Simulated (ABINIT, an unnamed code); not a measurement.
# Excitons of AlP (P6_3mc): kernels and approximations, part 2 of 2

Aim: the absorption spectrum of AlP (P6_3mc) with electron-hole interaction, and what each part of the kernel does.

ABINIT 10.8.3.22 (patched build) and the unnamed code; LDA and many-body steps on it, plane waves. Known limits of the many-body steps: not at the basis limit; coarse k mesh; bindings not settled in the k mesh.

So far. Step 5 (Excitons): The lowest state lies at 2.732 eV, 0.291 eV under the direct gap. Step 6 (Triplet (no exchange term)): The lowest triplet lies at 2.693 eV; without spin-orbit coupling triplets are dark, so no spectrum is read.

## (7) Beyond Tamm-Dancoff

Level of this step: Bethe-Salpeter equation on LDA with a scissors shift, plane waves, norm-conserving pseudopotentials (ABINIT).

Input file run.abi:

```
acell 3*1.0 Angstrom
rprim 
  3.863482788917 0.000000000021 0.000000000000
  -1.931741394477 3.345874242275 0.000000000000
  0.000000000000 0.000000000000 6.341443150000
ntypat 2
znucl 13 15
natom 4
typat 1 1 2 2
xred 
  0.333333333333 0.666666666667 0.000069000000
  0.666666666667 0.333333333333 0.500069000000
  0.333333333333 0.666666666667 0.374931000000
  0.666666666667 0.333333333333 0.874931000000
pp_dirpath "pseudos"
pseudos "Al.upf, P.upf"
ecut 18
ngkpt 3 3 2
nshiftk 1
shiftk 0 0 0
kptopt 1
chksymbreak 0
istwfk *1
occopt 1
irdwfk 1
optdriver 99
bs_calctype 1
mbpt_sciss 0.766 eV
bs_loband 4
nband 14
bs_exchange_term 1
bs_coulomb_term 11
bs_coupling 1
bs_algorithm 1
bs_freq_mesh 0 7 0.05 eV
zcut 0.15 eV
ecuteps 3.6
ecutwfn 12
inclvkb 2
irdscr 1
indata_prefix "in"
outdata_prefix "out"
tmpdata_prefix "tmp"
```

Launch:

```
abinit run.abi > log
```

Numbers of over 12 decimals in the logs are rounded to 6 here.

What it wrote:

```text
.Version 10.8.3.22 of ABINIT. v10.8.2 released Aug 2026.

 Symmetries : space group P6_3 m c (#186); Bravais hP (primitive hexag.)
[... echo of the input left out ...]
== DATASET  1 ==================================================================
-   mpi_nproc: 1, omp_nthreads: -1 (-1 if OMP is not activated)

--- !DatasetInfo
iteration_state: {dtset: 1, }
dimensions: {natom: 4, nkpt: 6, mband: 14, nsppol: 1, nspinor: 1, nspden: 1, mpw: 1104, }
cutoff_energies: {ecut:  12.0, pawecutdg:  -1.0, }
electrons: {nelect:   1.60000000E+01, charge:   0.00000000E+00, occopt:   1.00000000E+00, tsmear:   1.00000000E-02, }

 Exciton: Calculation of dielectric properties by solving the Bethe-Salpeter equation
 in frequency domain and reciprocal space on a transitions basis set.
 Based on a program developed by L. Reining, V. Olevano, F. Sottile,
 S. Albrecht, and G. Onida. Incorporated in ABINIT by M. Giantomassi.

.Using double precision arithmetic ; gwpc =  8

[... cell and pseudopotentials left out ...]
--------------------------------------------------------------------------------

 ==== K-mesh for the wavefunctions ====
 Number of points in the irreducible wedge :     6
[... list of points left out ...]
 Together with 12 symmetry operations and time-reversal symmetry
 yields    18 points in the full Brillouin Zone.

 ==== Q-mesh for the screening function ====
 Number of points in the irreducible wedge :     6
[... list of points left out ...]
 Together with 12 symmetry operations and time-reversal symmetry
 yields    18 points in the full Brillouin Zone.

 vcoul_init : cutoff-mode = AUXILIARY_FUNCTION
 q-points for optical limit:   1
     1)      0.000010    0.000020    0.000030
 setmesh: FFT mesh size selected  =    15x   15x   30
[...]
q = (  1.006303  0.000000  0.000000) [r.l.u.]
 q = (  0.000000  1.006303  0.000000) [r.l.u.]
 q = (  0.000000  0.000000  1.907248) [r.l.u.]
 q = (  1.161978 -0.580989  0.000000) [r.l.u.]
 q = (  0.000000  1.006303  0.000000) [r.l.u.]
 q = (  0.000000  0.000000  1.907248) [r.l.u.]
 Number of electrons calculated from density =   15.9997; Expected =   16.0000
 average of density, n =  0.028923
 r_s =    2.0210
 omega_plasma =   16.4049 [eV]

. Writing resonant excitonic Hamiltonian on file out_BSR; file size=   0.00 [Gb].
. Writing coupling excitonic Hamiltonian on file out_BSC; file size=   0.00 [Gb].
. Direct diagonalization of the full excitonic Hamiltonian, Matrix size= 1080
. Using LAPACK sequential version to solve FHv = ev with H positive definite.
 First excitonic eigenvalue:    2.73 [eV].
 Last  excitonic eigenvalue:   12.83 [eV].

 GW  direct gap       3.02  0.00 [eV]
 EXC direct gap       2.73  0.00 [eV]
 EXC binding energy   0.29  0.00 [eV]

 Excitonic eigenvalues up to the GW energy gap [eV]
541 (  2.73  0.00)
542 (  2.73  0.00)
543 (  2.92  0.00)

 Macroscopic dielectric function:
 omega [eV] <KS_RPA_nlf>  <GW_RPA_nlf>  <BSE>
   0.0000  12.6623   0.0000  10.8605   0.0000  11.7321   0.0000
   0.0500  12.6640   0.0105  10.8615   0.0061  11.7337   0.0093
   0.1000  12.6692   0.0210  10.8645   0.0123  11.7383   0.0186
[...]
0.4000  12.7745   0.0856  10.9262   0.0498  11.8314   0.0757
   0.4500  12.8047   0.0969  10.9438   0.0563  11.8581   0.0856

 Writing KS-RPA macroscopic dielectric function without local fields to file: out_RPA_NLF_MDF
 Writing GW-RPA macroscopic dielectric function without local fields to file: out_GW_NLF_MDF
 Writing EXC Macroscopic dielectric function to file: out_EXC_MDF

== END DATASET(S) ==============================================================
================================================================================

 -outvars: echo values of variables after computation  --------
           etotal      0.0000000000E+00
            nband          14
             nkpt           6
          spgroup         186
 [... the other variables as echoed above ...]

 Calculation completed.
```

Hardware: 1 MPI rank of Arm Neoverse V1, shared host.

Numbers from this step:

- direct gap of the transition levels: 3.023 eV
- transitions in the window: 540
- lowest state: 2.73 eV
- binding of the lowest state below the direct gap: 0.2926 eV
- Coulomb term of one mesh cell: 0.3036 eV

The binding is 0.96 times the screened Coulomb term of one mesh cell (0.30 eV), so it is not shown settled.

The lowest state lies at 2.730 eV, 0.293 eV under the direct gap.

## (8) RPA with local fields (no direct term)

run.abi: that of step 7 with these lines changed.

```diff
@@ -28,9 +28,9 @@
 mbpt_sciss 0.766 eV
-bs_loband 4
-nband 14
+bs_loband 3
+nband 16
 bs_exchange_term 1
-bs_coulomb_term 11
-bs_coupling 1
-bs_algorithm 1
-bs_freq_mesh 0 7 0.05 eV
+bs_coulomb_term 0
+bs_coupling 0
+bs_algorithm 2
+bs_freq_mesh 0 9 0.05 eV
 zcut 0.15 eV
@@ -40,2 +40,4 @@
 irdscr 1
+bs_haydock_niter 300
+bs_haydock_tol -0.02 0
 indata_prefix "in"
```

Launch:

```
abinit run.abi > log
```

What it wrote:

```text
.Version 10.8.3.22 of ABINIT. v10.8.2 released Aug 2026.

 Symmetries : space group P6_3 m c (#186); Bravais hP (primitive hexag.)
[... echo of the input left out ...]
== DATASET  1 ==================================================================
-   mpi_nproc: 1, omp_nthreads: -1 (-1 if OMP is not activated)

--- !DatasetInfo
iteration_state: {dtset: 1, }
dimensions: {natom: 4, nkpt: 6, mband: 16, nsppol: 1, nspinor: 1, nspden: 1, mpw: 1104, }
cutoff_energies: {ecut:  12.0, pawecutdg:  -1.0, }
[...]
0.0500  12.9427   0.0105  11.1150   0.0062  10.3908   0.0053
   0.1000  12.9479   0.0211  11.1181   0.0124  10.3934   0.0106
[...]
0.4000  13.0539   0.0862  11.1803   0.0503  10.4466   0.0430
   0.4500  13.0844   0.0976  11.1980   0.0568  10.4618   0.0486

== END DATASET(S) ==============================================================
================================================================================

 -outvars: echo values of variables after computation  --------
           etotal      0.0000000000E+00
            nband          16
             nkpt           6
          spgroup         186
 [... the other variables as echoed above ...]

 Calculation completed.
```

Hardware: 1 MPI rank.

This step gave:

```yaml
direct_gap_of_the_transition_levels: 3.023 eV
transitions_in_the_window: 864
```

## (9) Dielectric constant by perturbation theory

This step: unnamed code; DFT, LDA, linear response to an electric field, plane waves, PAW.

The response to a uniform field gives ε∞, a yardstick for the screening that GW builds on its mesh.

Input file input.yaml:

```yaml
crystal:
  lattice:
    - [3.8634827889, 0.0, 0.0]
    - [-1.9317413945, 3.3458742423, 0.0]
    - [0.0, 0.0, 6.34144315]
  atoms:
    - { symbol: Al, position: [0.3333333333, 0.6666666667, 6.9e-05] }
    - { symbol: Al, position: [0.6666666667, 0.3333333333, 0.500069] }
    - { symbol: P, position: [0.3333333333, 0.6666666667, 0.374931] }
    - { symbol: P, position: [0.6666666667, 0.3333333333, 0.874931] }
kpoints:
  mp_grid: { grid: [6, 6, 4] }
hamiltonian:
  xc: lda
scf:
  occupations: { method: fixed }
dielectric: {}
```

Launch:

```
dft run input.yaml --threads 1 --pin off --max-ram 1382MiB --backend cpu --events-out ev --progress --plain --runs-dir out
```

What it wrote:

```text
Engine: dft, aarch64-unknown-linux-gnu
Pseudopotentials: kind: paw
Pseudopotential: Al, paw, valence charge 3, recommended cutoff 420 eV (normal), Al.paw
Pseudopotential: P, paw, valence charge 5, recommended cutoff 420 eV (normal), P.paw
Functional definition: SPW92
  exchange = slater_x
  correlation = pw_c
Crystal: 4 atoms, lattice volume = 81.974 Å³
[...]
-0.00000    2.17386   -0.00000
[...]
site 2:
[...]
0.00000   -0.00000   -2.34215
    site 3:
        -2.17386    0.00000    0.00000
         0.00000   -2.17386    0.00000
        -0.00000    0.00000   -2.34215
  Z* charge neutrality: 5.097e-3 e pre-enforcement
  solved inside a basis spanned on kpoints, on 10×10×6 k-points, its susceptibility summed on 14×14×8: ε∞ is read to err by 3.3e-2, Z* by 1.5e-2 e (field_mesh: kpoints solves on kpoints); Z* is corrected for what the basis lacks
[key lines of the parts left out:]
SCF converged after 7 iterations
Free energy (F): -2480.050846 eV
Fermi energy:    4.899968 eV
```

It took 64 s on 1 thread; peak memory 0.56 GiB.

The field response gives a mean ε∞ of 8.44, which the model screening below takes as its input.

## (10) Model screening

This step: ABINIT 10.8.3.22 (patched build); Bethe-Salpeter equation on LDA with a scissors shift, plane waves, norm-conserving pseudopotentials.

run.abi: that of step 8 with these lines changed.

```diff
@@ -31,3 +31,3 @@
 bs_exchange_term 1
-bs_coulomb_term 0
+bs_coulomb_term 21
 bs_coupling 0
@@ -39,3 +39,4 @@
 inclvkb 2
-irdscr 1
+mdf_epsinf 8.44
+irdden 1
 bs_haydock_niter 300
```

Launch:

```
abinit run.abi > log
```

What it wrote:

```text
.Version 10.8.3.22 of ABINIT. v10.8.2 released Aug 2026.

 Symmetries : space group P6_3 m c (#186); Bravais hP (primitive hexag.)
[... echo of the input left out ...]
== DATASET  1 ==================================================================
-   mpi_nproc: 1, omp_nthreads: -1 (-1 if OMP is not activated)

--- !DatasetInfo
iteration_state: {dtset: 1, }
dimensions: {natom: 4, nkpt: 6, mband: 16, nsppol: 1, nspinor: 1, nspden: 1, mpw: 1104, }
cutoff_energies: {ecut:  12.0, pawecutdg:  -1.0, }
[...]
0.0500  12.9427   0.0105  11.1150   0.0062  12.5116   0.0097
   0.1000  12.9479   0.0211  11.1181   0.0124  12.5164   0.0194
[...]
0.4000  13.0539   0.0862  11.1803   0.0503  12.6135   0.0789
   0.4500  13.0844   0.0976  11.1980   0.0568  12.6414   0.0893

== END DATASET(S) ==============================================================
================================================================================

 -outvars: echo values of variables after computation  --------
           etotal      0.0000000000E+00
            nband          16
             nkpt           6
          spgroup         186
 [... the other variables as echoed above ...]

 Calculation completed.
```

This step gave:

```yaml
direct_gap_of_the_transition_levels: 3.023 eV
transitions_in_the_window: 864
coulomb_term_of_one_mesh_cell: 0.4257 eV
```

## (11) The runs together

```tsv
run	mesh	transitions	broadening (eV)	direct gap (eV)	lowest state (eV)	binding (eV)	mesh cell's term (eV)	tallest peak (eV)	height
excitons	3×3×2	864	0.15	3.023	2.732	0.291	0.304	3.55	44.5
triplet (no exchange term)	3×3×2	540	0.15	3.023	2.693	0.330	0.304	-	-
beyond Tamm-Dancoff	3×3×2	540	0.15	3.023	2.730	0.293	0.304	3.55	42.9
RPA with local fields (no direct term)	3×3×2	864	0.15	3.023	-	-	-	5.00	42.8
model screening	3×3×2	864	0.15	3.023	-	-	0.426	4.25	44.4
```

## (12) Results

```
excitons                               : lowest state 2.732 eV (not settled in the k mesh)
triplet (no exchange term)             : lowest state 2.693 eV (not settled in the k mesh)
beyond Tamm-Dancoff                    : lowest state 2.730 eV (not settled in the k mesh)
RPA with local fields (no direct term) : tallest peak 5.0 eV
model screening                        : tallest peak 4.2 eV
```

On the 3×3×2 mesh the lowest exciton lies at 2.732 eV, 0.291 eV below the direct gap; one cell of the mesh carries a screened Coulomb term of 0.30 eV by a cubic estimate, rough for this lattice, so this binding is not shown settled. That state is dark or weak; the first strong one lies at 3.523 eV. Bindings below are those of the lowest state. The rigid shift leaves the direct gap −0.15 eV from the G0W0 value, so all exciton energies with it are off by about as much; bindings are little touched. Triplet (no exchange term), against «excitons (3×3×2)»: the lowest state moves by −0.039 eV (keys changed: bs_loband, nband, bs_exchange_term and bs_freq_mesh). Triplets are dark. Beyond Tamm-Dancoff, against «excitons (3×3×2)»: the lowest state stays within 0.01 eV (keys changed: bs_loband, nband, bs_coupling and bs_freq_mesh). RPA with local fields (no direct term), against «excitons (3×3×2)»: the tallest peak goes from 3.55 eV to 5.00 eV (keys changed: bs_coulomb_term, bs_algorithm, bs_haydock_niter and bs_haydock_tol). Model screening, against «excitons (3×3×2)»: the tallest peak goes from 3.55 eV to 4.25 eV (keys changed: bs_coulomb_term, bs_algorithm, irdscr, mdf_epsinf, irdden, bs_haydock_niter and bs_haydock_tol). For «beyond Tamm-Dancoff» the program prints the energy to 0.01 eV alone, so further digits and smaller shifts mean nothing. A rigid shift treats all transitions alike. In the G0W0 table the openings from the upper filled bands to the empty bands at the same k run from +0.84 to +1.09 eV (median +0.91), where the shift is +0.77 eV, so peaks stand off by such differences. Lines within a few meV of each other can be one level split by numerical noise, or distinct levels. Screening is static and electronic alone, and only transitions inside the band window count. The 3×3×2 mesh is coarse for this cell, which bears on the long-range parts of exchange and screening.

[Paths, hosts, dates, memory and timing lines, banners, echoed tables and standing remarks are left out of the program output.]

[Logs are printed without paths, hosts, clocks, repeated set-up lines and the standing remarks that a program may print on its own settings, such as how far it seeks lower states.]

[Runs of the session that timed out or met a known fault of the program may be left out.]

[Hosts, paths, dates, database ids (printed as entryN), source tags and the programs' standing remarks are cut or masked in the printed files.]

[G0W0 gaps are taken among the corrected bands and points alone; a level outside them can change the order at an edge.]

[Where the unnamed code stands beside ABINIT at settings called matched, ABINIT's density can come from a denser mesh and the files from another edition; pairs whose starting gaps differed by over 0.03 eV were left out, so agreement reads better than it is.]
